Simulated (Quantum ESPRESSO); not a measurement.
## ZrO2 (Fm-3m): a volume series of phonon spectra

Wanted: mode Grüneisen parameters of ZrO2 and a free-energy fit over volumes.

Method: DFT LDA, scalar-relativistic, plane waves, GBRV ultrasoft pseudopotentials, in Quantum ESPRESSO 7.5.

The database entry behind the starting cell differs from later determinations by our own check (about 0.5 % short), so it need not match the best structure at ambient conditions.

**1. Set-up**

Symmetry: Fm-3m, No. 225, cubic system. Conventional cell: a = 5.070 Å, b = 5.070 Å, c = 5.070 Å, α = 90.00°, β = 90.00°, γ = 90.00°. Zr has 8 O at 2.20 Å nearest. O has 4 Zr at 2.20 Å nearest. Farther neighbours and most contacts between anions are not listed.

As a file:

```cif
data_structure
_symmetry_space_group_name_H-M 'Fm-3m'
_symmetry_Int_Tables_number 225
_cell_length_a 5.0700
_cell_length_b 5.0700
_cell_length_c 5.0700
_cell_angle_alpha 90.000
_cell_angle_beta 90.000
_cell_angle_gamma 90.000
_cell_volume 130.32
loop_
_atom_site_label
_atom_site_type_symbol
_atom_site_symmetry_multiplicity
_atom_site_Wyckoff_symbol
_atom_site_fract_x
_atom_site_fract_y
_atom_site_fract_z
_atom_site_occupancy
Zr1 Zr 4 a 0.00000 0.00000 0.00000 1
O1 O 8 c 0.25000 0.75000 0.75000 1
```

**2. Probe on a coarse mesh**

A cheap single point shows whether the cell is a metal or an insulator and how far it is from rest; that sets the k-mesh and the occupations of what follows.

probe.in reads:

```
&CONTROL
  calculation = 'scf'
  prefix      = 'x'
  outdir      = './tmp'
  pseudo_dir  = './pseudo'
  tprnfor     = .true.
  tstress     = .true.
  verbosity   = 'high'
/
&SYSTEM
  ibrav       = 0
  nat         = 3
  ntyp        = 2
  ecutwfc     = 45.0
  ecutrho     = 270.0
  occupations = 'smearing'
  smearing    = 'gaussian'
  degauss     = 0.01
/
&ELECTRONS
  conv_thr         = 1.0d-07
  mixing_beta      = 0.7
  electron_maxstep = 100
/
ATOMIC_SPECIES
 Zr     91.2240  Zr.upf
 O      15.9990  O.upf
CELL_PARAMETERS angstrom
     0.000000000    2.535000000    2.535000000
     2.535000000    0.000000000    2.535000000
     2.535000000    2.535000000    0.000000000
ATOMIC_POSITIONS crystal
 Zr     0.000000000   0.000000000   0.000000000
 O      0.250000000   0.250000000   0.250000000
 O      0.750000000   0.750000000   0.750000000
K_POINTS automatic
 6 6 6 0 0 0
```

Run with:

```console
$ OMP_NUM_THREADS=1 mpirun -n 8 pw.x -nk 8 -in probe.in > probe.out
```

What it wrote:

```text
Program PWSCF v.7.5

     This program is part of the open-source Quantum ESPRESSO suite
     for quantum simulation of materials; please cite
         "P. Giannozzi et al., J. Phys.:Condens. Matter 21 395502 (2009);
         "P. Giannozzi et al., J. Phys.:Condens. Matter 29 465901 (2017);
         "P. Giannozzi et al., J. Chem. Phys. 152 154105 (2020);
     in publications or presentations arising from this work. More details at

     Message from routine setup:
     using ibrav=0 with symmetry is DISCOURAGED, use correct ibrav instead

     G-vector sticks info
     --------------------
     sticks:   dense  smooth     PW     G-vecs:    dense   smooth      PW
     Sum         847     571    187                16457     8873    1591

     Using Slab Decomposition

     bravais-lattice index     =            0
     lattice parameter (alat)  =       6.7747  a.u.
     unit-cell volume          =     219.8672 (a.u.)^3
     number of atoms/cell      =            3
     number of atomic types    =            2
     number of electrons       =        24.00
     number of Kohn-Sham states=           16
     kinetic-energy cutoff     =      45.0000  Ry
     charge density cutoff     =     270.0000  Ry
     scf convergence threshold =      1.0E-07
     mixing beta               =       0.7000
     number of iterations used =            8  plain     mixing
     Exchange-correlation= SLA  PZ   NOGX NOGC
                           (   1   1   0   0   0   0   0)

     celldm(1)=   6.774727  celldm(2)=   0.000000  celldm(3)=   0.000000
     celldm(4)=   0.000000  celldm(5)=   0.000000  celldm(6)=   0.000000

     crystal axes: (cart. coord. in units of alat)
               a(1) = (   0.000000   0.707107   0.707107 )
               a(2) = (   0.707107   0.000000   0.707107 )
               a(3) = (   0.707107   0.707107   0.000000 )

     reciprocal axes: (cart. coord. in units 2 pi/alat)
               b(1) = ( -0.707107  0.707107  0.707107 )
               b(2) = (  0.707107 -0.707107  0.707107 )
               b(3) = (  0.707107  0.707107 -0.707107 )

     PseudoPot. # 1 for Zr read from file:
     ./pseudo/Zr.upf
     Pseudo is Ultrasoft + core correction, Zval = 12.0
     Using radial grid of  887 points,  6 beta functions with:
                l(1) =   0
                l(2) =   0
                l(3) =   1
                l(4) =   1
                l(5) =   2
                l(6) =   2
     Q(r) pseudized with  6 coefficients,  rinner =    1.200   1.200   1.200
                                                       1.200   1.200

     PseudoPot. # 2 for O  read from file:
     ./pseudo/O.upf
     Pseudo is Ultrasoft + core correction, Zval =  6.0
     Using radial grid of  737 points,  5 beta functions with:
                l(1) =   0
                l(2) =   0
                l(3) =   1
                l(4) =   1
                l(5) =   2
     Q(r) pseudized with  8 coefficients,  rinner =    0.900   0.900   0.900
                                                       0.900   0.900

     atomic species   valence    mass     pseudopotential
     Zr               12.00    91.22400     Zr( 1.00)
     O                 6.00    15.99900     O ( 1.00)

     48 Sym. Ops., with inversion, found

                                    s                        frac. trans.

      isym =  1     identity

 cryst.   s( 1) = (     1          0          0      )
                  (     0          1          0      )
                  (     0          0          1      )

 cart.    s( 1) = (  1.0000000 -0.0000000  0.0000000 )
                  ( -0.0000000  1.0000000  0.0000000 )
                  ( -0.0000000  0.0000000  1.0000000 )

      isym =  2     180 deg rotation - cart. axis [0,0,1]

 cryst.   s( 2) = (     0          1         -1      )
                  (     1          0         -1      )
                  (     0          0         -1      )

 cart.    s( 2) = ( -1.0000000  0.0000000  0.0000000 )
                  (  0.0000000 -1.0000000  0.0000000 )
                  (  0.0000000 -0.0000000  1.0000000 )

      isym =  3     180 deg rotation - cart. axis [0,1,0]

 cryst.   s( 3) = (     0         -1          1      )
                  (     0         -1          0      )
                  (     1         -1          0      )

 cart.    s( 3) = ( -1.0000000 -0.0000000 -0.0000000 )
                  (  0.0000000  1.0000000 -0.0000000 )
                  (  0.0000000  0.0000000 -1.0000000 )

      isym =  4     180 deg rotation - cart. axis [1,0,0]

 cryst.   s( 4) = (    -1          0          0      )
                  (    -1          0          1      )
                  (    -1          1          0      )

 cart.    s( 4) = (  1.0000000  0.0000000 -0.0000000 )
                  ( -0.0000000 -1.0000000 -0.0000000 )
                  ( -0.0000000 -0.0000000 -1.0000000 )

      isym =  5     180 deg rotation - cart. axis [1,1,0]

 cryst.   s( 5) = (    -1          0          1      )
[...]
cart.    s( 5) = ( -0.0000000  1.0000000 -0.0000000 )
[...]
isym =  6     180 deg rotation - cart. axis [1,-1,0]

 cryst.   s( 6) = (     0         -1          0      )
[...]
cart.    s( 6) = (  0.0000000 -1.0000000 -0.0000000 )
[...]
isym =  7      90 deg rotation - cart. axis [0,0,-1]

 cryst.   s( 7) = (     0          1          0      )
[...]
cart.    s( 7) = (  0.0000000  1.0000000  0.0000000 )
[...]
isym =  8      90 deg rotation - cart. axis [0,0,1]

 cryst.   s( 8) = (     1          0         -1      )
[...]
cart.    s( 8) = ( -0.0000000 -1.0000000  0.0000000 )
[...]
isym =  9     180 deg rotation - cart. axis [1,0,1]

 cryst.   s( 9) = (    -1          1          0      )
[...]
cart.    s( 9) = (  0.0000000  0.0000000  1.0000000 )
[...]
isym = 10     180 deg rotation - cart. axis [-1,0,1]

 cryst.   s(10) = (     0          0         -1      )
[...]
cart.    s(10) = ( -0.0000000  0.0000000 -1.0000000 )
[...]
isym = 11      90 deg rotation - cart. axis [0,1,0]

 cryst.   s(11) = (     0          0          1      )
[...]
cart.    s(11) = ( -0.0000000 -0.0000000  1.0000000 )
[...]
isym = 12      90 deg rotation - cart. axis [0,-1,0]

 cryst.   s(12) = (     1         -1          0      )
[...]
cart.    s(12) = (  0.0000000 -0.0000000 -1.0000000 )
[...]
1.0000   1.0000   1.0000   1.0000   0.0000   0.0000   0.0000   0.0000

          k =-0.3536-0.3536 0.3536 (  1104 PWs)   bands (ev):

   -35.6897 -14.3616 -13.7028 -13.7028  -4.8787  -3.5325   7.7516   7.7516
     9.4879   9.5595  10.4107  10.4107  16.0371  16.0371  18.3285  20.6894

     occupation numbers
     1.0000   1.0000   1.0000   1.0000   1.0000   1.0000   1.0000   1.0000
     1.0000   1.0000   1.0000   1.0000   0.0000   0.0000   0.0000   0.0000

          k = 0.2357 0.0000-0.0000 (  1130 PWs)   bands (ev):

[...]
occupation numbers
[...]
k = 0.3536 0.1179-0.1179 (  1115 PWs)   bands (ev):

[...]
occupation numbers
[...]
k =-0.2357-0.4714 0.4714 (  1115 PWs)   bands (ev):

[...]
occupation numbers
[...]
k =-0.1179-0.3536 0.3536 (  1126 PWs)   bands (ev):

[...]
occupation numbers
[...]
k = 0.0000-0.2357 0.2357 (  1127 PWs)   bands (ev):

[...]
occupation numbers
[...]
k = 0.4714 0.0000-0.0000 (  1118 PWs)   bands (ev):

[...]
occupation numbers
[...]
k =-0.1179-0.5893 0.5893 (  1114 PWs)   bands (ev):

[...]
occupation numbers
[...]
k =-0.0000-0.4714 0.4714 (  1125 PWs)   bands (ev):

[...]
occupation numbers
[...]
k =-0.7071 0.0000 0.0000 (  1106 PWs)   bands (ev):

[...]
occupation numbers
[...]
k =-0.2357-0.4714 0.7071 (  1124 PWs)   bands (ev):

[...]
occupation numbers
[...]
k =-0.1179-0.3536 0.5893 (  1120 PWs)   bands (ev):

   -35.6769 -14.2028 -14.0286 -13.7779  -4.2378  -3.9048   7.2704   7.6588
     9.0344   9.8302  10.9387  11.3101  16.2721  16.5687  18.4409  19.0612

     occupation numbers
     1.0000   1.0000   1.0000   1.0000   1.0000   1.0000   1.0000   1.0000
     1.0000   1.0000   1.0000   1.0000   0.0000   0.0000   0.0000   0.0000

          k =-0.7071 0.2357 0.0000 (  1126 PWs)   bands (ev):

   -35.6726 -14.2757 -13.9776 -13.8212  -4.2397  -3.8174   6.5782   7.9999
     9.2563  10.0860  10.6421  11.9285  16.2383  16.7545  18.2483  18.8843

     occupation numbers
     1.0000   1.0000   1.0000   1.0000   1.0000   1.0000   1.0000   1.0000
     1.0000   1.0000   1.0000   1.0000   0.0000   0.0000   0.0000   0.0000

     the Fermi energy is    13.6016 ev

!    total energy              =    -164.35810070 Ry
     estimated scf accuracy    <       0.00000004 Ry
     smearing contrib. (-TS)   =      -0.00000000 Ry
     internal energy E=F+TS    =    -164.35810070 Ry

     The total energy is F=E-TS. E is the sum of the following terms:
     one-electron contribution =     -23.19697348 Ry
     hartree contribution      =      26.77958561 Ry
     xc contribution           =     -32.28049494 Ry
     ewald contribution        =    -135.66021789 Ry

     convergence has been achieved in   8 iterations

     negative rho (up, down):  6.475E-02 0.000E+00

     Forces acting on atoms (cartesian axes, Ry/au):

     atom    1 type  1   force =    -0.00000000   -0.00000000    0.00000000
     atom    2 type  2   force =     0.00000000    0.00000000    0.00000000
     atom    3 type  2   force =    -0.00000000   -0.00000000    0.00000000
     The non-local contrib.  to forces
     atom    1 type  1   force =    -0.00000000    0.00000000    0.00000000
     atom    2 type  2   force =    -0.00000000   -0.00000000    0.00000000
     atom    3 type  2   force =    -0.00000000    0.00000000    0.00000000
     The ionic contribution  to forces
     atom    1 type  1   force =     0.00000000    0.00000000    0.00000000
     atom    2 type  2   force =     0.00000000    0.00000000    0.00000000
     atom    3 type  2   force =    -0.00000000    0.00000000    0.00000000
     The local contribution  to forces
     atom    1 type  1   force =    -0.00000000   -0.00000000    0.00000000
     atom    2 type  2   force =    -0.00000000   -0.00000000   -0.00000000
     atom    3 type  2   force =    -0.00000000   -0.00000000   -0.00000000
     The core correction contribution to forces
     atom    1 type  1   force =    -0.00000000    0.00000000    0.00000000
     atom    2 type  2   force =    -0.00000000   -0.00000000   -0.00000000
     atom    3 type  2   force =    -0.00000000   -0.00000000   -0.00000000
     The Hubbard contrib.    to forces
     atom    1 type  1   force =     0.00000000    0.00000000    0.00000000
     atom    2 type  2   force =     0.00000000    0.00000000    0.00000000
     atom    3 type  2   force =     0.00000000    0.00000000    0.00000000
     The SCF correction term to forces
     atom    1 type  1   force =    -0.00000000    0.00000000    0.00000000
     atom    2 type  2   force =    -0.00000000   -0.00000000   -0.00000000
     atom    3 type  2   force =     0.00000000    0.00000000    0.00000000

     Total force =     0.000000     Total SCF correction =     0.000000

     Computing stress (Cartesian axis) and pressure

     negative rho (up, down):  6.475E-02 0.000E+00
          total   stress  (Ry/bohr**3)                   (kbar)     P=      -62.92
  -0.00042770  -0.00000000  -0.00000000          -62.92       -0.00       -0.00
  -0.00000000  -0.00042770  -0.00000000           -0.00      -62.92       -0.00
  -0.00000000  -0.00000000  -0.00042770           -0.00       -0.00      -62.92

     kinetic stress (kbar)  25484.57     -0.00     -0.00
                               -0.00  25484.57     -0.00
                               -0.00     -0.00  25484.57

     local   stress (kbar)  -6002.32     -0.00     -0.00
                               -0.00  -6002.32     -0.00
                               -0.00     -0.00  -6002.32

     nonloc. stress (kbar)  11017.39      0.00      0.00
                                0.00  11017.39      0.00
                                0.00      0.00  11017.39

     hartree stress (kbar)   5972.41     -0.00      0.00
                               -0.00   5972.41      0.00
                                0.00      0.00   5972.41

     exc-cor stress (kbar)  -1689.24      0.00      0.00
                                0.00  -1689.24      0.00
                                0.00      0.00  -1689.24

     corecor stress (kbar)  -4590.63     -0.00     -0.00
                               -0.00  -4590.63     -0.00
                               -0.00     -0.00  -4590.63

     ewald   stress (kbar) -30255.09      0.00     -0.00
                                0.00 -30255.09      0.00
                               -0.00      0.00 -30255.09

     hubbard stress (kbar)      0.00      0.00      0.00
                                0.00      0.00      0.00
                                0.00      0.00      0.00

     DFT-D   stress (kbar)      0.00      0.00      0.00
[...]
XDM     stress (kbar)      0.00      0.00      0.00
[...]
dft-nl  stress (kbar)      0.00      0.00      0.00
                                0.00      0.00      0.00
                                0.00      0.00      0.00

     TS-vdW  stress (kbar)      0.00      0.00      0.00
                                0.00      0.00      0.00
                                0.00      0.00      0.00

     MDB     stress (kbar)      0.00      0.00      0.00
                                0.00      0.00      0.00
                                0.00      0.00      0.00

     3D-RISM stress (kbar)      0.00      0.00      0.00
                                0.00      0.00      0.00
                                0.00      0.00      0.00

     Writing all to output data dir ./tmp/x.save/ :
     XML data file, charge density, pseudopotentials, collected wavefunctions

   JOB DONE.
```

Run time: 1.6 s. Hardware: 8 MPI ranks of Arm Neoverse V2, shared host.

A gap read on the k-mesh alone can miss the band edges.

Numbers from this step:

| Item | Value |
| --- | --- |
| volume per atom | 10.86 Å³ |
| pressure | -6.292 GPa |
| gap on the k-mesh | 3.284 eV |

The start is under -6.3 GPa at this level and looks like an insulator or semiconductor on this mesh.

(Part 1 of 8 ends here.)

[Logs are printed without paths, hosts, clocks, repeated set-up lines and the standing remarks that a program may print on its own settings, such as how far it seeks lower states.]

[Hosts, paths, dates, database ids (printed as entryN), source tags and the programs' standing remarks are cut or masked in the printed files.]

[A step with changed settings may run another functional than the one named; its input shows which.]

[Of the runs on displaced cells, only some may be shown.]
